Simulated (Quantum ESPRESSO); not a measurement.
# Monolayer Al2O3: surface electronic structure

Wanted: the bands by layer, the work function or ionisation potential, and valence spectra of monolayer Al2O3.

Method: DFT, PBEsol, plane waves, ultrasoft GBRV pseudopotentials, scalar-relativistic, in the first sound run; inputs show where later runs differ, in Quantum ESPRESSO 7.5.

Most raw output is cut from this account.

## (1) Set-up

Symmetry: P-6m2, No. 187, hexagonal system. The conventional cell has a = 2.884 Å, b = 2.884 Å, c = 9.337 Å, α = 90.00°, β = 90.00°, γ = 120.00°. Nearest to Al lie 6 O at 1.80 to 2.18 Å. Nearest to O lie 3 Al at 1.80 Å. O has 6 Al at 2.18 Å nearest. Farther neighbours and most contacts between anions are not listed.

## (2) The crystal that the slab is cut from

The crystal itself, as given and without relaxation, is the reference for what the surface changes.

File scf.in:

```
&control
  calculation = 'scf'
  prefix = 'pes'
  outdir = './tmp'
  pseudo_dir = './pp'
  tprnfor = .true.
  tstress = .true.
/
&system
  ibrav = 0
  nat = 5
  ntyp = 2
  ecutwfc = 40.0
  ecutrho = 200.0
  occupations = 'smearing'
  nbnd = 16
  smearing = 'fd'
  degauss = 0.00147
/
&electrons
  conv_thr = 5e-09
  mixing_beta = 0.5
  electron_maxstep = 120
/
ATOMIC_SPECIES
Al 26.9815 al_pbesol_v1.uspp.F.UPF
O 15.9990 o_pbesol_v1.2.uspp.F.UPF
CELL_PARAMETERS angstrom
 2.884324948 0.000000000 0.000000000
 -1.442162474 2.497898678 0.000000000
 0.000000000 0.000000000 9.336754460
ATOMIC_POSITIONS crystal
Al 0.000000000 0.000000000 0.850007670
Al 0.000000000 0.000000000 0.149992330
O 0.333333333 0.666666667 0.777683080
O 0.666666667 0.333333333 0.000000000
O 0.333333333 0.666666667 0.222316920
K_POINTS automatic
12 12 4 0 0 0
```

On the command line:

```bash
> OMP_NUM_THREADS=1 mpirun -n 8 pw.x -nk 8 -in scf.in > scf.out
```

It took 4.9 s on 8 MPI ranks of Arm Neoverse V2, shared host; 39 s of CPU time.

Numbers from this step:

* free energy: -1505.0423 eV
* Fermi energy: 2.574 eV
* pressure: -2.346 GPa
* gap on the k-mesh: 4.768 eV

At this level the gap is 4.77 eV on the k-mesh of the self-consistent run, which can miss the band edges.

## (3) Relaxing the atoms

System of this step: Al2O3. The cell holds 5 atoms: 3 O and 2 Al. Its edges and angles: a = 2.884 Å, b = 2.884 Å, c = 19.151 Å, α = 90.0°, β = 90.0°, γ = 120.0°. It derives from Al2O3. How the cell was made: sheets cut from a layered crystal; 1 sheet. Regions: L1, 1 atom (1 O); L2, 1 atom (1 Al); L3, 1 atom (1 O); in, 1 atom (1 Al); rest, 1 atom (1 O). Vacuum lies along c.

Levels and vacuum steps follow bond lengths, so the atoms are relaxed first. A dispersion term is on.

File relax.in:

```
&control
  calculation = 'relax'
  prefix = 'pes'
  outdir = './tmp'
  pseudo_dir = './pp'
  tprnfor = .true.
  nstep = 45
  forc_conv_thr = 0.00117
/
&system
  ibrav = 0
  nat = 5
  ntyp = 2
  ecutwfc = 40.0
  ecutrho = 200.0
  occupations = 'smearing'
  nbnd = 20
  smearing = 'fd'
  degauss = 0.00147
  vdw_corr = 'dft-d3'
  dftd3_version = 4
/
&electrons
  conv_thr = 5e-09
  mixing_beta = 0.3
  electron_maxstep = 120
  mixing_mode = 'local-TF'
/
&ions
/
ATOMIC_SPECIES
O 15.9990 o_pbesol_v1.2.uspp.F.UPF
Al 26.9815 al_pbesol_v1.uspp.F.UPF
CELL_PARAMETERS angstrom
 2.884324948 0.000000000 0.000000000
 -1.442162474 2.497898678 0.000000000
 0.000000000 0.000000000 19.151436989
ATOMIC_POSITIONS crystal
O 0.333333333 0.666666667 0.608384478
Al 0.000000000 0.000000000 0.573124620
O 0.666666667 0.333333333 0.500000000
Al 0.000000000 0.000000000 0.426875380
O 0.333333333 0.666666667 0.391615522
K_POINTS automatic
12 12 1 0 0 0
```

On the command line:

```bash
> OMP_NUM_THREADS=1 mpirun -n 8 pw.x -nk 8 -in relax.in > relax.out
```

It took 39 s on 8 MPI ranks.

Relaxation path:

```csv
step,energy less that of the first step (eV),largest force (eV/Å)
1,0.0000,0.1817
2,-0.0015,0.1218
3,-0.0029,0.1170
4,-0.0042,0.0832
5,-0.0049,0.0285
```

The atoms that moved most (Å):

```
atom     dx     dy      dz  length
  O5  0.000  0.000   0.020   0.020
  O1  0.000  0.000  -0.020   0.020
 Al4  0.000  0.000   0.017   0.017
 Al2  0.000  0.000  -0.017   0.017
```

The relaxed structure:

```cif
data_structure
_symmetry_space_group_name_H-M 'P 1'
_symmetry_Int_Tables_number 1
_cell_length_a 2.8843
_cell_length_b 2.8843
_cell_length_c 19.1514
_cell_angle_alpha 90.000
_cell_angle_beta 90.000
_cell_angle_gamma 120.000
_cell_volume 137.98
loop_
_atom_site_label
_atom_site_type_symbol
_atom_site_fract_x
_atom_site_fract_y
_atom_site_fract_z
_atom_site_occupancy
O1 O 0.33333 0.66667 0.60735 1
Al2 Al 0.00000 0.00000 0.57226 1
O3 O 0.66667 0.33333 0.50000 1
Al4 Al 0.00000 0.00000 0.42774 1
O5 O 0.33333 0.66667 0.39265 1
```

This step gave:

* free energy: -1505.6150 eV
* Fermi energy: -1.825 eV
* gap on the k-mesh: 4.826 eV

The relaxation ends 1.0 meV an atom lower, with a largest force of 0.029 eV/Å.

## (4) Self-consistent run

The self-consistent run comes first.

File scf.in:

```
&control
  calculation = 'scf'
  prefix = 'pes'
  outdir = './tmp'
  pseudo_dir = './pp'
  tprnfor = .true.
/
&system
  ibrav = 0
  nat = 5
  ntyp = 2
  ecutwfc = 40.0
  ecutrho = 200.0
  occupations = 'smearing'
  nbnd = 20
  smearing = 'fd'
  degauss = 0.00147
/
&electrons
  conv_thr = 5e-09
  mixing_beta = 0.3
  electron_maxstep = 120
  mixing_mode = 'local-TF'
/
ATOMIC_SPECIES
O 15.9990 o_pbesol_v1.2.uspp.F.UPF
Al 26.9815 al_pbesol_v1.uspp.F.UPF
CELL_PARAMETERS angstrom
 2.884324830 0.000000000 0.000000000
 -1.442162410 2.497897410 0.000000000
 0.000000000 0.000000000 19.151435160
ATOMIC_POSITIONS crystal
O 0.333333330 0.666666670 0.607345220
Al 0.000000000 0.000000000 0.572262300
O 0.666666670 0.333333330 0.500000000
Al 0.000000000 0.000000000 0.427737700
O 0.333333330 0.666666670 0.392654780
K_POINTS automatic
12 12 1 0 0 0
```

On the command line:

```bash
> OMP_NUM_THREADS=1 mpirun -n 8 pw.x -nk 8 -in scf.in > scf.out
```

Run time: 13 s. Hardware: 8 MPI ranks.

This step gave:

```yaml
free_energy: -1505.0444 eV
gap_on_the_k_mesh: 4.825 eV
```

## (5) Planar potential and vacuum level

pp.x writes the bare plus Hartree potential and average.x takes its planar mean, whose flat part in the vacuum is the vacuum level.

File pp.in:

```
&inputpp
  prefix = 'pes'
  outdir = './tmp'
  filplot = 'v.dat'
  plot_num = 11
/
```

File average.in:

```
1
v.dat
1.0
400
3
3.779
```

On the command line:

```bash
> OMP_NUM_THREADS=1 pp.x -in pp.in > pp.out
> OMP_NUM_THREADS=1 average.x < average.in > average.out
```

Elapsed: 1.4 s, on 1 MPI rank.

This step gave:

| Property | Result |
| --- | --- |
| ionisation potential, upper face | 8.434 eV |
| upper vacuum level less the lowest empty level (Kohn–Sham affinity) | 3.609 eV |
| ionisation potential, lower face | 8.434 eV |

From the valence-band maximum. Table of planar mean, electrostatic potential by z:

```
z (Å)  planar mean, electrostatic potential (eV)
  0.0                                       8.43
  0.5                                       8.43
  1.0                                       8.43
  1.5                                       8.43
  2.0                                       8.43
  2.5                                       8.43
  3.0                                       8.43
  3.5                                       8.43
  4.0                                       8.43
  4.5                                       8.43
  5.0                                       8.43
  5.5                                       8.41
  6.0                                       8.30
  6.5                                       7.62
  7.0                                       3.16
  7.5                                      -10.8
  8.0                                      -12.1
  8.5                                      -8.36
  9.0                                      -1.43
  9.5                                      -6.52
 10.0                                      -2.02
 10.5                                      -5.87
 11.0                                      -11.6
 11.5                                      -12.7
 12.0                                     -0.752
 12.5                                       7.02
 13.0                                       8.20
 13.5                                       8.40
 14.0                                       8.43
 14.5                                       8.43
 15.0                                       8.43
 15.5                                       8.43
 16.0                                       8.43
 16.5                                       8.43
 17.0                                       8.43
 17.5                                       8.43
 18.0                                       8.43
 18.5                                       8.43
 19.0                                       8.43
```

## (6) Bands by layer

The bands are solved at chosen points on the fixed potential, and their plane-wave coefficients give each state's share by layer.

bands.in, as its differences from scf.in of step 4:

```diff
@@ -1,3 +1,3 @@
 &control
-  calculation = 'scf'
+  calculation = 'bands'
   prefix = 'pes'
@@ -5,3 +5,3 @@
   pseudo_dir = './pp'
-  tprnfor = .true.
+  verbosity = 'high'
 /
@@ -23,2 +23,3 @@
   mixing_mode = 'local-TF'
+  diago_full_acc = .true.
 /
@@ -37,3 +38,12 @@
 O 0.333333330 0.666666670 0.392654780
-K_POINTS automatic
-12 12 1 0 0 0
+K_POINTS crystal
+48
+ 0.33333333 0.33333333 0.00000000 1
+ 0.31666667 0.31666667 0.00000000 1
+ 0.30000000 0.30000000 0.00000000 1
+ 0.28333333 0.28333333 0.00000000 1
+ 0.26666667 0.26666667 0.00000000 1
+ 0.25000000 0.25000000 0.00000000 1
+ ! [... 40 more points ...]
+ 0.36666667 0.26666667 0.00000000 1
+ 0.35000000 0.30000000 0.00000000 1
```

On the command line:

```bash
> OMP_NUM_THREADS=1 mpirun -n 8 pw.x -nk 8 -in bands.in > bands.out
```

Wall time 6.7 s (8 MPI ranks); 53 s of CPU time.

A(k,E), total over k along the path and E. Zero: valence-band maximum.

Ten even steps from '0' (0.0 eV⁻¹) to '9' (5.2 eV⁻¹), each cell a mean:
```
000000020001220001200000000000
000000002000000011000000000000
000000000200000200000000000000
000000000021012000000000000000
000000000001210000000000000000
000000000000000000000000000000
000000000000000000000000000000
000000000000000000000000000000
000000000000000000000000000000
000000000000000000000000000000
000000000000000000000000000000
100000011100000110000000000001
122455321234543322233222222221
322100355555555555555566432223
222012224589999643221101133222
002443533543333553333355422200
221144334310001235334433341122
014410132000000021210000014310
762012320000000002112200002477
112223212100000111210022221001
333553210122222111244000000233
222000000000000000001554454322
```
Columns: k along the path (Å⁻¹) from 0 to 3.44; rows upwards: E (eV) from -6.08 to 7.33.

A(k,E), top over k along the path and E. Zero: valence-band maximum.

Ten even steps from '_' (0.00 eV⁻¹) to '@' (2.06 eV⁻¹), each cell a mean:
```
______________________..::::________________________________
____________________________________________________________
____________________________________________________________
____________________________________________________________
____________________________________________________________
____________________________________________________________
____________________________________________________________
____________________________________________________________
____________________________________________________________
____________________________________________________________
____________________________________________________________
________________..______________..__________________________
..::::--====::......::------::::....::::::::::::::::::::::..
::::::______::----------==--::------------======--::::::::::
..::..__..::::::==**@@@@%%@@@@**==----::....____..::::::....
____..------==----++--::::::::++++::::::----====--......____
::::....--==::--==..__________..::++--::::::::::::--..__::::
__..====..__..::..______________..__::..____________----..__
**++..__..::::________________________..::..________..--****
____......__________________________..______::::::....______
::::::::::....______________________..::::____________..::::
....____________________________________..::--::----::......
```
Columns: k along the path (Å⁻¹) from 0 to 3.44; rows upwards: E (eV) from -6.08 to 7.33.

A(k,E), middle over k along the path and E. Zero: valence-band maximum.

Ten even steps from '_' (0.00 eV⁻¹) to '@' (1.49 eV⁻¹), each cell a mean:
```
____________..==__________________::++..____________________
________________==..____________--::________________________
__________________--..________--..__________________________
____________________----..::==..____________________________
______________________..--::________________________________
____________________________________________________________
____________________________________________________________
____________________________________________________________
____________________________________________________________
____________________________________________________________
____________________________________________________________
________________....__________....__________________________
....::--====--::..::==**##**==--::::::::::........::::......
......______--##%%@@@@%%##%%@@@@####************==::........
--::::__..==--....::--==++==----..______________::==--::::--
____::==--..::::....::......::..::------::..----::..::::____
----....----..__::--..______..--......::====----==--__..::--
__..----______::==..____________==......__________..==..____
++==..__....====__________________==::......________::++**++
::::::::::**--::::....________..::::==::____..........__..::
::::--**##--::......::::::::::::....::++++____________..::::
====--..________________________________::****++++****++====
```
Columns: k along the path (Å⁻¹) from 0 to 3.44; rows upwards: E (eV) from -6.08 to 7.33.

Peaks of A(k,E) at the labelled points: for each region the eleven nearest the zero at most, each over 6 % of that point's highest, and the highest may be left out; weight and spread sum the levels within three half widths or 0.3 eV, so near peaks share levels. Peaks of the spectral function, the first 40 of 65 rows:

| point | weight on | E (eV) | A (1/eV) | weight near the peak | rms spread of levels (eV) |
| --- | --- | --- | --- | --- | --- |
| K | total | -5.64 | 4.122 | 1 | 0 |
| K | total | -5.18 | 4.155 | 1 | 0 |
| K | total | -4.24 | 4.801 | 2 | 0.096 |
| K | total | -4.06 | 5.12 | 3 | 0.164 |
| K | total | -3.84 | 4.661 | 2 | 0.106 |
| K | total | -2.88 | 4.065 | 1 | 0 |
| K | total | -1.3 | 4.601 | 2 | 0.095 |
| K | total | -1.12 | 4.607 | 2 | 0.095 |
| K | total | -0.02 | 4.023 | 1 | 0 |
| K | top | -5.64 | 0.644 | 0.151 | 0 |
| K | top | -5.18 | 1.175 | 0.287 | 0 |
| K | top | -4.06 | 2.081 | 0.987 | 0.129 |
| K | top | -3.84 | 2.051 | 0.908 | 0.106 |
| K | top | -2.88 | 1.308 | 0.321 | 0 |
| K | top | -1.28 | 1.078 | 0.601 | 0.09 |
| K | top | -1.12 | 1.69 | 0.601 | 0.09 |
| K | top | -0.02 | 1.414 | 0.352 | 0 |
| K | middle | -5.64 | 2.141 | 0.531 | 0 |
| K | middle | -5.18 | 0.872 | 0.198 | 0 |
| K | middle | -4.24 | 2.704 | 0.686 | 0.023 |
| K | middle | -2.88 | 1.332 | 0.33 | 0 |
| K | middle | -1.3 | 1.772 | 0.464 | 0.042 |
| K | middle | -0.02 | 0.845 | 0.21 | 0 |
| Γ | total | -5.04 | 3.99 | 1 | 0 |
| Γ | total | -2.1 | 4.219 | 1 | 0 |
| Γ | total | -1.5 | 8.733 | 4 | 0.134 |
| Γ | total | -1.24 | 8.8 | 4 | 0.134 |
| Γ | total | -0.62 | 8.285 | 2 | 0 |
| Γ | total | -0.26 | 4.441 | 1 | 0 |
| Γ | total | 4.82 | 3.992 | 1 | 0 |
| Γ | top | -5.04 | 0.604 | 0.151 | 0 |
| Γ | top | -2.1 | 1.537 | 0.365 | 0 |
| Γ | top | -1.5 | 2.938 | 1.598 | 0.132 |
| Γ | top | -1.24 | 4.015 | 1.598 | 0.132 |
| Γ | top | -0.62 | 1.322 | 0.298 | 0 |
| Γ | top | -0.26 | 1.39 | 0.327 | 0 |
| Γ | top | 4.82 | 0.648 | 0.162 | 0 |
| Γ | middle | -5.04 | 1.448 | 0.363 | 0 |
| Γ | middle | -2.1 | 0.422 | 0.092 | 0 |
| Γ | middle | -1.5 | 2.201 | 0.548 | 0.024 |

States with weight above 0.08 nearest the zero at K of the zone, within the window kept, -6.1 to 7.6 eV (levels that the program groups as degenerate share a row):

| E (eV) | weight, total | weight, top | weight, middle |
| --- | --- | --- | --- |
| -5.63 | 1.00 | 0.15 | 0.53 |
| -5.18 | 1.00 | 0.29 | 0.20 |
| -4.24 | 1.00 | 0.08 | 0.68 |
| -4.05 | 1.00 | 0.45 | 0.01 |
| -3.84 | 1.00 | 0.45 | 0.02 |
| -2.87 | 1.00 | 0.32 | 0.33 |
| -1.29 | 1.00 | 0.21 | 0.44 |
| -1.10 | 1.00 | 0.40 | 0.02 |
| -0.01 | 1.00 | 0.35 | 0.21 |

States with weight above 0.08 nearest the zero at Γ of the zone, within the window kept, -6.1 to 7.6 eV (levels that the program groups as degenerate share a row):

```csv
E (eV),"weight, total","weight, top","weight, middle"
-5.03,1.00,0.15,0.36
-2.09,1.00,0.36,0.09
-1.50,2.00,0.65,0.54
-1.23,2.00,0.95,0.00
-0.61,2.00,0.30,1.30
-0.25,1.00,0.33,0.23
4.83,1.00,0.16,0.51
7.30,1.00,0.43,0.06
7.51,1.00,0.33,0.19
```

States with weight above 0.08 nearest the zero at M of the zone, within the window kept, -6.1 to 7.6 eV (levels that the program groups as degenerate share a row):

```csv
E (eV),"weight, total","weight, top","weight, middle"
-6.09,1.00,0.14,0.56
-5.89,1.00,0.33,0.14
-4.45,1.00,0.36,0.22
-2.62,1.00,0.25,0.38
-2.25,1.00,0.22,0.34
-1.98,1.00,0.47,0.00
-1.03,1.00,0.22,0.52
-0.82,1.00,0.33,0.17
-0.56,1.00,0.38,0.13
```

## (7) With LDA: self-consistent run

This step: DFT, LDA, plane waves, ultrasoft GBRV pseudopotentials, scalar-relativistic (Quantum ESPRESSO 7.5).

The run is repeated with LDA on the same cell, to see how much the levels hang on the functional.

scf.in: that of step 4 with these lines changed.

```diff
@@ -25,4 +25,4 @@
 ATOMIC_SPECIES
-O 15.9990 o_pbesol_v1.2.uspp.F.UPF
-Al 26.9815 al_pbesol_v1.uspp.F.UPF
+O 15.9990 o_lda_v1.2.uspp.F.UPF
+Al 26.9815 al_lda_v1.uspp.F.UPF
 CELL_PARAMETERS angstrom
```

On the command line:

```bash
> OMP_NUM_THREADS=1 mpirun -n 8 pw.x -nk 8 -in scf.in > scf.out
```

Wall time 10 s (8 MPI ranks).

Numbers from this step:

| Item | Value |
| --- | --- |
| free energy | -1507.1368 eV |
| Fermi energy | -1.955 eV |
| gap on the k-mesh | 4.829 eV |

The value for the gap on the k-mesh stays at 4.83 eV, as in step 4 (changed since: LDA ultrasoft GBRV and potentials gbrv-LDA-1.5).

## (8) With LDA: planar potential

pp.in is that of step 5.

average.in is that of step 5.

On the command line:

```bash
> OMP_NUM_THREADS=1 pp.x -in pp.in > pp.out
> OMP_NUM_THREADS=1 average.x < average.in > average.out
```

It took 1.4 s on 1 MPI rank.

Numbers from this step:

* ionisation potential, upper face: 8.737 eV
* upper vacuum level less the lowest empty level (Kohn–Sham affinity): 3.907 eV
* ionisation potential, lower face: 8.737 eV

From the valence-band maximum. Planar mean, electrostatic potential against z:

| z (Å) | planar mean, electrostatic potential (eV) |
| --- | --- |
| 0.0 | 8.74 |
| 0.5 | 8.74 |
| 1.0 | 8.74 |
| 1.5 | 8.74 |
| 2.0 | 8.74 |
| 2.5 | 8.74 |
| 3.0 | 8.74 |
| 3.5 | 8.74 |
| 4.0 | 8.74 |
| 4.5 | 8.74 |
| 5.0 | 8.73 |
| 5.5 | 8.71 |
| 6.0 | 8.60 |
| 6.5 | 7.90 |
| 7.0 | 3.40 |
| 7.5 | -10.5 |
| 8.0 | -12.5 |
| 8.5 | -8.59 |
| 9.0 | -1.20 |
| 9.5 | -6.31 |
| 10.0 | -1.81 |
| 10.5 | -5.90 |
| 11.0 | -12.0 |
| 11.5 | -12.6 |
| 12.0 | -0.519 |
| 12.5 | 7.29 |
| 13.0 | 8.50 |
| 13.5 | 8.70 |
| 14.0 | 8.73 |
| 14.5 | 8.74 |
| 15.0 | 8.74 |
| 15.5 | 8.74 |
| 16.0 | 8.74 |
| 16.5 | 8.74 |
| 17.0 | 8.74 |
| 17.5 | 8.74 |
| 18.0 | 8.74 |
| 18.5 | 8.74 |
| 19.0 | 8.74 |

[end of part 1 of 2]

[Logs are printed without paths, hosts, clocks, repeated set-up lines and the standing remarks that a program may print on its own settings, such as how far it seeks lower states.]

[Hosts, paths, dates, database ids (printed as entryN), source tags and the programs' standing remarks are cut or masked in the printed files.]

[Maps of the electrostatic potential energy from the unnamed code leave out the sawtooth potential of an applied field or a dipole correction, so their vacuum need not be flat; work functions include it.]
